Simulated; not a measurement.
# CsYbCl3 (Pm-3m): following an unstable mode

Wanted: the energy along a soft mode of CsYbCl3 (Pm-3m) and the structure at the end.

Calculated with an electronic-structure code; DFT PBEsol+U, scalar-relativistic, plane waves, PAW.

This is a report of a sequence of runs, with most program output left out.

## Step 1: Starting point

The structure is cubic, space group Pm-3m (No. 221). Conventional cell: a = 5.375 Å, b = 5.375 Å, c = 5.375 Å, α = 90.00°, β = 90.00°, γ = 90.00°. Nearest to Cs lie 12 Cl at 3.80 Å. Nearest to Yb lie 6 Cl at 2.69 Å. Cl has 2 Yb at 2.69 Å and 4 Cs at 3.80 Å nearest. Farther neighbours and most contacts between anions are not listed.

## Step 2: The dispersion

The cell comes from relaxations at this level that are not shown. Stability and thermal properties need the whole zone. Linear response on a 2×2×2 q mesh gives force constants as far as a supercell of that size would, and the tensors from the zone-centre run are typed in so that the long-range dipole term is interpolated apart.

The input, input.yaml:

```yaml
crystal:
  lattice:
    - [5.3753260302, 0.0, 0.0]
    - [0.0, 5.3753260302, 0.0]
    - [0.0, 0.0, 5.3753260302]
  atoms:
    - { symbol: Cs, position: [0.0, 0.0, 0.0] }
    - { symbol: Yb, position: [0.5, 0.5, 0.5] }
    - { symbol: Cl, position: [0.5, 0.5, 0.0] }
    - { symbol: Cl, position: [0.5, 0.0, 0.5] }
    - { symbol: Cl, position: [0.0, 0.5, 0.5] }
kpoints:
  mp_grid: { grid: [4, 4, 4] }
hamiltonian:
  xc: pbesol
  hubbard: { sites: [{ species: Yb, l: f, u_eff: 6.0 }] }
scf:
  occupations: { method: fixed }
  convergence: { dr2_threshold: 1.0e-10 }
output:
  eigenvalues: true
phonons:
  method: dfpt
  qmesh: [2, 2, 2]
  temperatures: { t_max: 1000, t_step: 50 }
  qpath:
    path:
      - [[0.0, 0.0, 0.0], [0.0, 0.5, 0.0], [0.5, 0.5, 0.0], [0.0, 0.0, 0.0], [0.5, 0.5, 0.5], [0.0, 0.5, 0.0]]
      - [[0.5, 0.5, 0.5], [0.5, 0.5, 0.0]]
    npoints: 10
  non_analytic_term:
    high_frequency_dielectric_tensor: [[3.014, 0.0, 0.0], [0.0, 3.014, 0.0], [0.0, 0.0, 3.014]]
    born_effective_charges:
      - { species: Cs, tensor: [[1.3433, 0.0, 0.0], [0.0, 1.3433, 0.0], [0.0, 0.0, 1.3433]] }
      - { species: Yb, tensor: [[2.4554, 0.0, 0.0], [0.0, 2.4554, 0.0], [0.0, 0.0, 2.4554]] }
      - { species: Cl, tensor: [[-0.9166, 0.0, 0.0], [0.0, -0.9166, 0.0], [0.0, 0.0, -1.9655]] }
      - { species: Cl, tensor: [[-0.9166, 0.0, 0.0], [0.0, -1.9655, 0.0], [0.0, 0.0, -0.9166]] }
      - { species: Cl, tensor: [[-1.9655, 0.0, 0.0], [0.0, -0.9166, 0.0], [0.0, 0.0, -0.9166]] }
    source: "zone-centre run at this cell"
```

Started as:

```
$ dft run input.yaml --threads 8 --pin off --max-ram 14336MiB --backend cpu --events-out ev --progress --plain --runs-dir out
```

Elapsed: 40 s, on 8 threads of Intel Xeon Platinum 8559C (Emerald Rapids), shared host; peak memory 2.5 GiB; 4.2 min of CPU time.

A gap read on the k-mesh alone can miss the band edges.

This step gave:

| Quantity | Value |
| --- | --- |
| gap on the k-mesh | 3.075 eV |
| volume per atom | 31.06 Å³ |
| sum-rule residual before enforcement | 1.12e-4 eV/Å² |
| lowest frequency on the path | -30.08 cm⁻¹ |
| point group | m-3m |
| highest frequency on the path or at a solved wavevector | 276.3 cm⁻¹ |
| highest optical mode at the zone centre (no LO-TO term) | 235.2 cm⁻¹ |
| lowest optical zone-centre mode | 35.71 cm⁻¹ |
| lowest mode on the q mesh (acoustic modes at Γ apart) | -30.08 cm⁻¹ |

Frequencies (cm⁻¹) solved at each irreducible wavevector; negative means imaginary. Frequencies by wavevector, by row:

```tsv
q in reciprocal lattice units	star	mode 1	mode 2	mode 3	mode 4	mode 13	mode 14	mode 15
0 0 0	1	0	0	0	35.7	235.2	235.2	235.2
0 0 -0.5	3	29.9	29.9	32.9	32.9	234.6	234.6	259.9
0 -0.5 -0.5	3	-27.3	29.9	34.1	34.1	230.4	233.9	269.7
-0.5 -0.5 -0.5	1	-30.1	-30.1	-30.1	34.1	229.8	229.8	276.3
```

Interpolated from a 2×2×2 q mesh, with the LO-TO term (at Γ the limit along the path; where Γ stands inside the path, tables give the limit on arrival). The phonon branches at the labelled points (cm⁻¹):

```tsv
point	branch 1	branch 2	branch 3	branch 4	branch 12	branch 13	branch 14	branch 15
Γ	0	0	0	36	110	235	235	264
halfway	20	20	35	35	114	235	235	262
X	30	30	33	33	125	235	235	260
halfway	30	30	32	41	122	232	234	266
M	-27	30	34	34	114	230	234	270
halfway	27	33	38	38	115	232	235	265
Γ	0	0	0	36	110	235	235	264
halfway	33	33	36	40	114	232	232	268
R	-30	-30	-30	34	111	230	230	276
halfway	26	29	33	37	120	231	232	270
X	30	30	33	33	125	235	235	260
jump to R	-30	-30	-30	34	111	230	230	276
halfway	-29	28	28	32	114	230	232	273
M	-27	30	34	34	114	230	234	270
```

Symmetry leaves 4 wavevectors to solve. The lowest mode among them, the acoustic zeros apart, lies at q = (-0.5, -0.5, -0.5) and is imaginary, 30.1i cm⁻¹, so the energy falls along it.

## Step 3: The mode frozen in, largest atomic shift 0 Å

The mode followed lies at q = (-0.5, -0.5, -0.5) with frequency 30.1i cm⁻¹ and is 3-fold degenerate, the softest among the wavevectors solved. At small amplitude the distorted cell has space group no. 140 by a symmetry search on the positions. The undistorted cell that holds it gives the zero of energy on the same k mesh.

System of this step: CsYbCl3. Symmetry: Pm-3m, No. 221, cubic system. The conventional cell has a = 5.375 Å, b = 5.375 Å, c = 5.375 Å, α = 90.00°, β = 90.00°, γ = 90.00°. Cs has 12 Cl at 3.80 Å nearest. Nearest to Yb lie 6 Cl at 2.69 Å. Nearest to Cl lie 2 Yb at 2.69 Å and 4 Cs at 3.80 Å. Farther neighbours and most contacts between anions are not listed.

The input, input.yaml:

```yaml
crystal:
  lattice:
    - [5.3753260302, 5.3753260302, 0.0]
    - [5.3753260302, 0.0, 5.3753260302]
    - [5.3753260302, 0.0, -5.3753260302]
  atoms:
    - { symbol: Cs, position: [0.0, 0.5, 0.5] }
    - { symbol: Cs, position: [0.0, 0.0, 1.0] }
    - { symbol: Yb, position: [0.5, 0.25, 0.75] }
    - { symbol: Yb, position: [0.5, 0.75, 0.25] }
    - { symbol: Cl, position: [0.5, 0.5, 0.5] }
    - { symbol: Cl, position: [0.5, 0.0, 0.0] }
    - { symbol: Cl, position: [0.0, 0.0, 0.5] }
    - { symbol: Cl, position: [0.0, 0.5, 0.0] }
    - { symbol: Cl, position: [0.5, 0.5, 0.0] }
    - { symbol: Cl, position: [0.5, 0.0, 0.5] }
kpoints:
  mp_grid: { grid: [4, 4, 4] }
hamiltonian:
  xc: pbesol
  hubbard: { sites: [{ species: Yb, l: f, u_eff: 6.0 }] }
scf:
  occupations: { method: gaussian, width: 0.02 }
output:
  forces: true
  stress: true
  eigenvalues: true
```

It took 1.9 s on 8 threads; peak memory 1.2 GiB.

This step gave:

```
pressure                         : -9.65e-4 GPa
energy from the undistorted cell : 0 meV/atom
```

At this level the gap is 3.07 eV on the k-mesh of the self-consistent run, which can miss the band edges.

## Step 4: The mode frozen in, largest atomic shift 0.32 Å

The atoms are moved along the unstable eigenvector, the largest shift by 0.32 Å, with the cell fixed.

input.yaml, the sections that differ from step 3:

```yaml
crystal:
  lattice:
    - [5.3753260302, 5.3753260302, 0.0]
    - [5.3753260302, 0.0, 5.3753260302]
    - [5.3753260302, 0.0, -5.3753260302]
  atoms:
    - { symbol: Cs, position: [0.0, 0.5, 0.5] }
    - { symbol: Cs, position: [0.0, 0.0, 1.0] }
    - { symbol: Yb, position: [0.5, 0.25, 0.75] }
    - { symbol: Yb, position: [0.5, 0.75, 0.25] }
    - { symbol: Cl, position: [0.5, 0.4702343636, 0.4702343636] }
    - { symbol: Cl, position: [0.5, 0.0297656364, 0.0297656364] }
    - { symbol: Cl, position: [0.0, 0.0, 0.5] }
    - { symbol: Cl, position: [0.0, 0.5, 0.0] }
    - { symbol: Cl, position: [0.5, 0.5297656364, -0.0297656364] }
    - { symbol: Cl, position: [0.5, -0.0297656364, 0.5297656364] }
# kpoints, hamiltonian, scf, output: as in step 3
```

It took 2.8 s on 8 threads; peak memory 1.5 GiB.

This step gave:

```yaml
pressure: -0.1085 GPa
gap_on_the_k_mesh: 3.119 eV
energy_from_the_undistorted_cell: -1.148 meV/atom
```

The energy, extrapolated to zero smearing, is -1.15 meV/atom against the undistorted cell.

The run ends at a pressure of -0.11 GPa, with forces up to 0.0010 eV/Å.

## Step 5: Energy along the mode, all amplitudes (two of the runs are shown above)

An imaginary frequency means negative curvature, so the energy should fall and then rise again as anharmonic terms take over.

Numbers from this step:

```
depth at the lowest point sampled  : 1.148 meV/atom
largest atomic shift at that point : 0.32 Å
```

Energy from the parent against largest atomic shift:

```tsv
largest atomic shift (Å)	energy from the parent (meV/atom)
0.000	0
0.040	-0.037
0.080	-0.145
0.140	-0.411
0.220	-0.849
0.320	-1.15
0.450	0.027
0.600	6.16
```

Displacement at unit largest shift by atom:

```tsv
atom	x (Å)	y (Å)	z (Å)	size
Cs1	0.00	0.00	0.00	0.00
Cs2	0.00	0.00	0.00	0.00
Yb3	0.00	0.00	0.00	0.00
Yb4	0.00	0.00	0.00	0.00
Cl5	-1.00	0.00	0.00	1.00
Cl6	1.00	0.00	0.00	1.00
Cl7	0.00	0.00	0.00	0.00
Cl8	0.00	0.00	0.00	0.00
Cl9	0.00	0.00	1.00	1.00
Cl10	0.00	0.00	-1.00	1.00
```

The lowest of the steps tried is at 0.32 Å, 1.15 meV/atom below the parent; the bottom of the well need not coincide with a step.

## Step 6: Relaxing from the distorted cell

Starting from the lowest point found, all atoms and the cell are let go, so that strain and other modes of the same symmetry can join in.

input.yaml: that of step 4 with these lines changed.

```diff
@@ -22,3 +22,3 @@
 scf:
-  occupations: { method: gaussian, width: 0.02 }
+  occupations: { method: fixed }
 output:
@@ -27 +27,6 @@
   eigenvalues: true
+relax:
+  adjacent_minimum: "off"
+  f_tol: 0.002
+  max_steps: 120
+  cell: { stress_tol: 0.03 }
```

Wall time 22 s (8 threads); peak memory 1.5 GiB.

Relaxation path:

```tsv
step	energy less that of the first step (eV)	largest force component (eV/Å)	pressure (GPa)	volume (Å³)
1	0.0000	0.0010	-0.11	310.63
2	-0.0030	0.0048	-0.04	309.72
3	-0.0039	0.0081	0.00	309.18
4	-0.0043	0.0053	0.01	308.95
5	-0.0046	0.0019	0.00	308.97
6	-0.0046	0.0004	0.01	308.78
7*	-0.0044	0.0004	0.00	308.78
```

Relaxation steps marked * repeat the geometry before them on a plane-wave basis chosen anew for their cell, so energy and pressure can jump there.

The run keeps the 16 symmetry operations that it works with, so distortions that break them were not tested.

```tsv
conventional cell, symmetrised	before	after	change
a (Å)	7.602	7.555	-0.6 %
b (Å)	7.602	7.555	-0.6 %
c (Å)	10.751	10.819	+0.6 %
volume (Å³/atom)	31.06	30.88	-0.6 %
```

The atoms that moved most (Å, as changes of fractional coordinates times the final cell):

```tsv
atom	dx	dy	dz	length
Cl5	-0.056	0.000	0.000	0.056
Cl6	0.056	0.000	0.000	0.056
Cl9	0.000	0.000	0.056	0.056
Cl10	0.000	0.000	-0.056	0.056
```

This step gave:

| Quantity | Value |
| --- | --- |
| pressure | 0.004770 GPa |
| gap on the k-mesh | 3.145 eV |
| volume per atom | 30.88 Å³ |

The distorted start has space group I4/mcm; the relaxation ends in I4/mcm.

## Step 7: The new phase in its own primitive cell

The relaxed structure is symmetrised, reduced to its primitive cell and relaxed tightly, as its phonons need.

input.yaml, the sections that differ from step 6:

```yaml
crystal:
  lattice:
    - [-3.7775708454, 3.7775708454, 5.409582228]
    - [3.7775708454, -3.7775708454, 5.409582228]
    - [3.7775708454, 3.7775708454, -5.409582228]
  atoms:
    - { symbol: Cs, position: [0.25, 0.75, 0.5] }
    - { symbol: Cs, position: [0.75, 0.25, 0.5] }
    - { symbol: Yb, position: [0.0, 0.0, 0.0] }
    - { symbol: Yb, position: [0.5, 0.5, 0.0] }
    - { symbol: Cl, position: [0.2849603511, 0.7849603511, 0.0699207022] }
    - { symbol: Cl, position: [0.7150396489, 0.2150396489, 0.9300792978] }
    - { symbol: Cl, position: [0.25, 0.25, 0.0] }
    - { symbol: Cl, position: [0.75, 0.75, 0.0] }
    - { symbol: Cl, position: [0.7849603511, 0.7150396489, 0.5] }
    - { symbol: Cl, position: [0.2150396489, 0.2849603511, 0.5] }
relax:
  adjacent_minimum: "off"
  f_tol: 0.001
  max_steps: 60
  cell: { stress_tol: 0.01 }
# kpoints, hamiltonian, scf, output: as in step 6
```

It took 5.3 s on 8 threads; peak memory 1.5 GiB.

Little changed from the start: no atom moved by 0.005 Å and no cell edge by 0.1 %.

This step gave:

| Quantity | Value |
| --- | --- |
| pressure | 0.004771 GPa |
| direct gap on mesh | 3.145 eV |

The largest force component left is 0.25 meV/Å and the pressure is 0.005 GPa, within the tolerances set. The cell now holds 30.88 Å³/atom.

## Step 8: Modes of the new phase

A relaxed structure may still be a saddle point, so its zone-centre modes are computed. The response to a homogeneous field gives the Born charges and the dielectric tensor.

input.yaml: that of step 7 with these lines changed.

```diff
@@ -23,10 +23,8 @@
   occupations: { method: fixed }
+  convergence: { dr2_threshold: 1.0e-10 }
 output:
-  forces: true
-  stress: true
   eigenvalues: true
-relax:
-  adjacent_minimum: "off"
-  f_tol: 0.001
-  max_steps: 60
-  cell: { stress_tol: 0.01 }
+phonons:
+  method: dfpt
+  dielectric: true
+  rigid_motions: translations
```

Run time: 2 min. Hardware: 8 threads; peak memory 6.8 GiB; 14 min of CPU time.

Numbers from this step:

| Property | Result |
| --- | --- |
| sum-rule residual before enforcement | 8.89e-5 eV/Å² |
| miss of the charge sum rule | 7.64e-5 e |
| point group | 4/mmm |
| highest optical mode at the zone centre (no LO-TO term) | 268.1 cm⁻¹ |
| lowest optical zone-centre mode | 20.64 cm⁻¹ |
| mean high-frequency dielectric constant | 3.020 |
| largest Born charge (third of the trace) | 2.451 e |
| mean static dielectric constant | 9.504 |
| top of the zone-centre spectrum with the field | 268.1 cm⁻¹ |

Without the LO-TO term. Patterns of degenerate modes are one choice out of their space. The modes at Γ (shares of kinetic energy by element, %):

```tsv
mode	frequency (cm⁻¹)	symmetry	Cs %	Yb %	Cl %
1	0.0	acoustic	32	42	26
2	0.0	acoustic	32	42	26
3	0.0	acoustic	32	42	26
4	20.6	Eg	18	0	82
5	20.6	Eg	18	0	82
6	42.3	Eu	66	21	13
7	42.3	Eu	66	21	13
8	43.2	Eg	82	0	18
9	43.2	Eg	82	0	18
10	48.3	B2g	100	0	0
11	49.5	A1g	0	0	100
12	51.6	A2u	64	32	5
13	67.7	Eu	1	5	94
14	67.7	Eu	1	5	94
15	76.5	B1u	0	0	100
16	78.8	Eu	0	32	67
17	78.8	Eu	0	32	67
18	85.6	A2u	4	16	80
19	107.5	A1u	0	100	0
20	109.6	Eg	0	0	100
21	109.6	Eg	0	0	100
22	112.7	B2g	0	0	100
23	113.1	Eu	0	89	11
24	113.1	Eu	0	89	11
25	220.6	A2g	0	0	100
26	222.7	B1g	0	0	100
27	224.9	A2u	0	10	90
28	227.2	Eu	0	11	89
29	227.2	Eu	0	11	89
30	268.1	A2g	0	0	100
```

Displacements in mode 4 (20.6 cm⁻¹), the largest set to 1:
```
Cs1  0.01  0.32  0.00
Cs2 -0.01 -0.32  0.00
Yb3  0.00  0.00  0.00
Yb4  0.00  0.00  0.00
Cl5  0.00  0.00 -0.65
Cl6  0.00  0.00  0.65
Cl7 -0.04  1.00  0.00
Cl8  0.04 -1.00  0.00
Cl9  0.00  0.00  0.59
Cl10 0.00  0.00 -0.59
```

Displacements in mode 26 (222.7 cm⁻¹), the largest set to 1:
```
Cs1  0.00  0.00  0.00
Cs2  0.00  0.00  0.00
Yb3  0.00  0.00  0.00
Yb4  0.00  0.00  0.00
Cl5  1.00 -1.00  0.00
Cl6 -1.00  1.00  0.00
Cl7  0.00  0.00  0.00
Cl8  0.00  0.00  0.00
Cl9 -1.00 -1.00  0.00
Cl10 1.00  1.00  0.00
```

Optical modes at the zone centre, without and with the macroscopic field of the longitudinal modes; each column is sorted by frequency, so a row need not hold one and the same mode. Modes with and without the field, by row:

```tsv
rank among optical modes	no field (cm⁻¹)	q along (1, 0, 0) (cm⁻¹)	q along (0, 0, 1) (cm⁻¹)
1	20.6	20.6	20.6
2	20.6	20.6	20.6
3	42.3	42.3	42.3
4	42.3	43.2	42.3
5	43.2	43.2	43.2
6	43.2	48.3	43.2
7	48.3	48.3	48.3
8	49.5	49.5	49.5
9	51.6	51.6	53.2
10	67.7	67.7	67.7
11	67.7	67.9	67.7
12	76.5	76.5	76.5
13	78.8	78.8	78.8
14	78.8	85.6	78.8
15	85.6	103.1	107.5
16	107.5	107.5	109.6
17	109.6	109.6	109.6
18	109.6	109.6	112.7
19	112.7	112.7	113.1
20	113.1	113.1	113.1
21	113.1	122.5	121.3
22	220.6	220.6	220.6
23	222.7	222.7	222.7
24	224.9	224.9	227.2
25	227.2	227.2	227.2
26	227.2	256.3	254.7
27	268.1	268.1	268.1
```

Born charge (rows field, columns displacement) (e), principal values of the symmetric part by kind of site:

```tsv
atom	atoms with these values	low	middle	high	mean
Cs1	2	1.32	1.32	1.39	1.34
Yb3	2	2.45	2.45	2.45	2.45
Cl5	4	-1.94	-0.94	-0.91	-1.26
Cl7	2	-1.97	-0.91	-0.91	-1.27
```

In full for Yb3:

```
 2.45 -0.07  0.00
 0.07  2.45  0.00
 0.00  0.00  2.45
```

High-frequency dielectric tensor:

```
3.01 0.00 0.00
0.00 3.01 0.00
0.00 0.00 3.04
```

Static dielectric tensor (ions relaxed, fixed cell):

```
10.09  0.00  0.00
 0.00 10.09  0.00
 0.00  0.00  8.33
```

Transverse modes. Infrared lines, with heights relative to the strongest:

```tsv
position (cm⁻¹)	lines merged	relative intensity
21	1	0.0
42	1	14
43	1	0.0
48	1	0.0
50	1	0.0
52	1	2.5
68	1	1.0
76	1	0.0
79	1	57
86	1	40
108	1	0.0
110	1	0.0
113	2	7.9
221	1	0.0
223	1	0.0
225	1	50
227	1	100
268	1	0.0
```

Before it was imposed, the acoustic sum rule was missed by 8.9e-5 eV/Å² and the charge sum rule by 7.6e-5 e. Small misses are needed for a sound result but don't prove that mesh and cutoff are converged. The lowest optical mode is real, 20.6 cm⁻¹.

## Step 9: Summary of results

| Property | Result |
| --- | --- |
| unstable mode of the parent | q = (-0.5, -0.5, -0.5), 30i cm⁻¹ |
| depth at the lowest point sampled | 1.15 meV/atom |
| largest atomic shift at that point | 0.32 Å |
| space group reached (within 0.01 Å) | I4/mcm |
| energy gained over the parent (first relaxation, on the mesh of the frozen mode) | 1.59 meV/atom |
| volume per atom, phase reached | 30.9 Å³ |
| gap on the k-mesh, phase reached | 3.14 eV |
| lowest optical zone-centre mode, phase reached | 20.6 cm⁻¹ |
| highest optical mode at the zone centre (no LO-TO term), phase reached | 268 cm⁻¹ |

What this shows: Along this mode the structure falls into I4/mcm, 1.59 meV/atom below the parent. At the parent's cell the well is 1.148 meV/atom deep on the steps tried, with its lowest point at a shift of 0.32 Å. Relaxing atoms and cell changes the gain by +0.44 meV/atom against the lowest step (energies at zero smearing). The new phase has no imaginary mode at the zone centre of its cell; other wavevectors were not checked. Of the 3 patterns followed to their end from this parent, this one reaches the lowest energy. Another end point lies within 1 meV/atom; how such a difference moves with mesh and cutoff was not tested. Each path keeps the symmetry of its pattern, so a lower phase may lie along a pattern not tried. Spin-orbit coupling is left out, which can matter for the heavy elements here.

[Logs are printed without paths, hosts, clocks, repeated set-up lines and the standing remarks that a program may print on its own settings, such as how far it seeks lower states.]

[Hosts, paths, dates, database ids (printed as entryN), source tags and the programs' standing remarks are cut or masked in the printed files.]
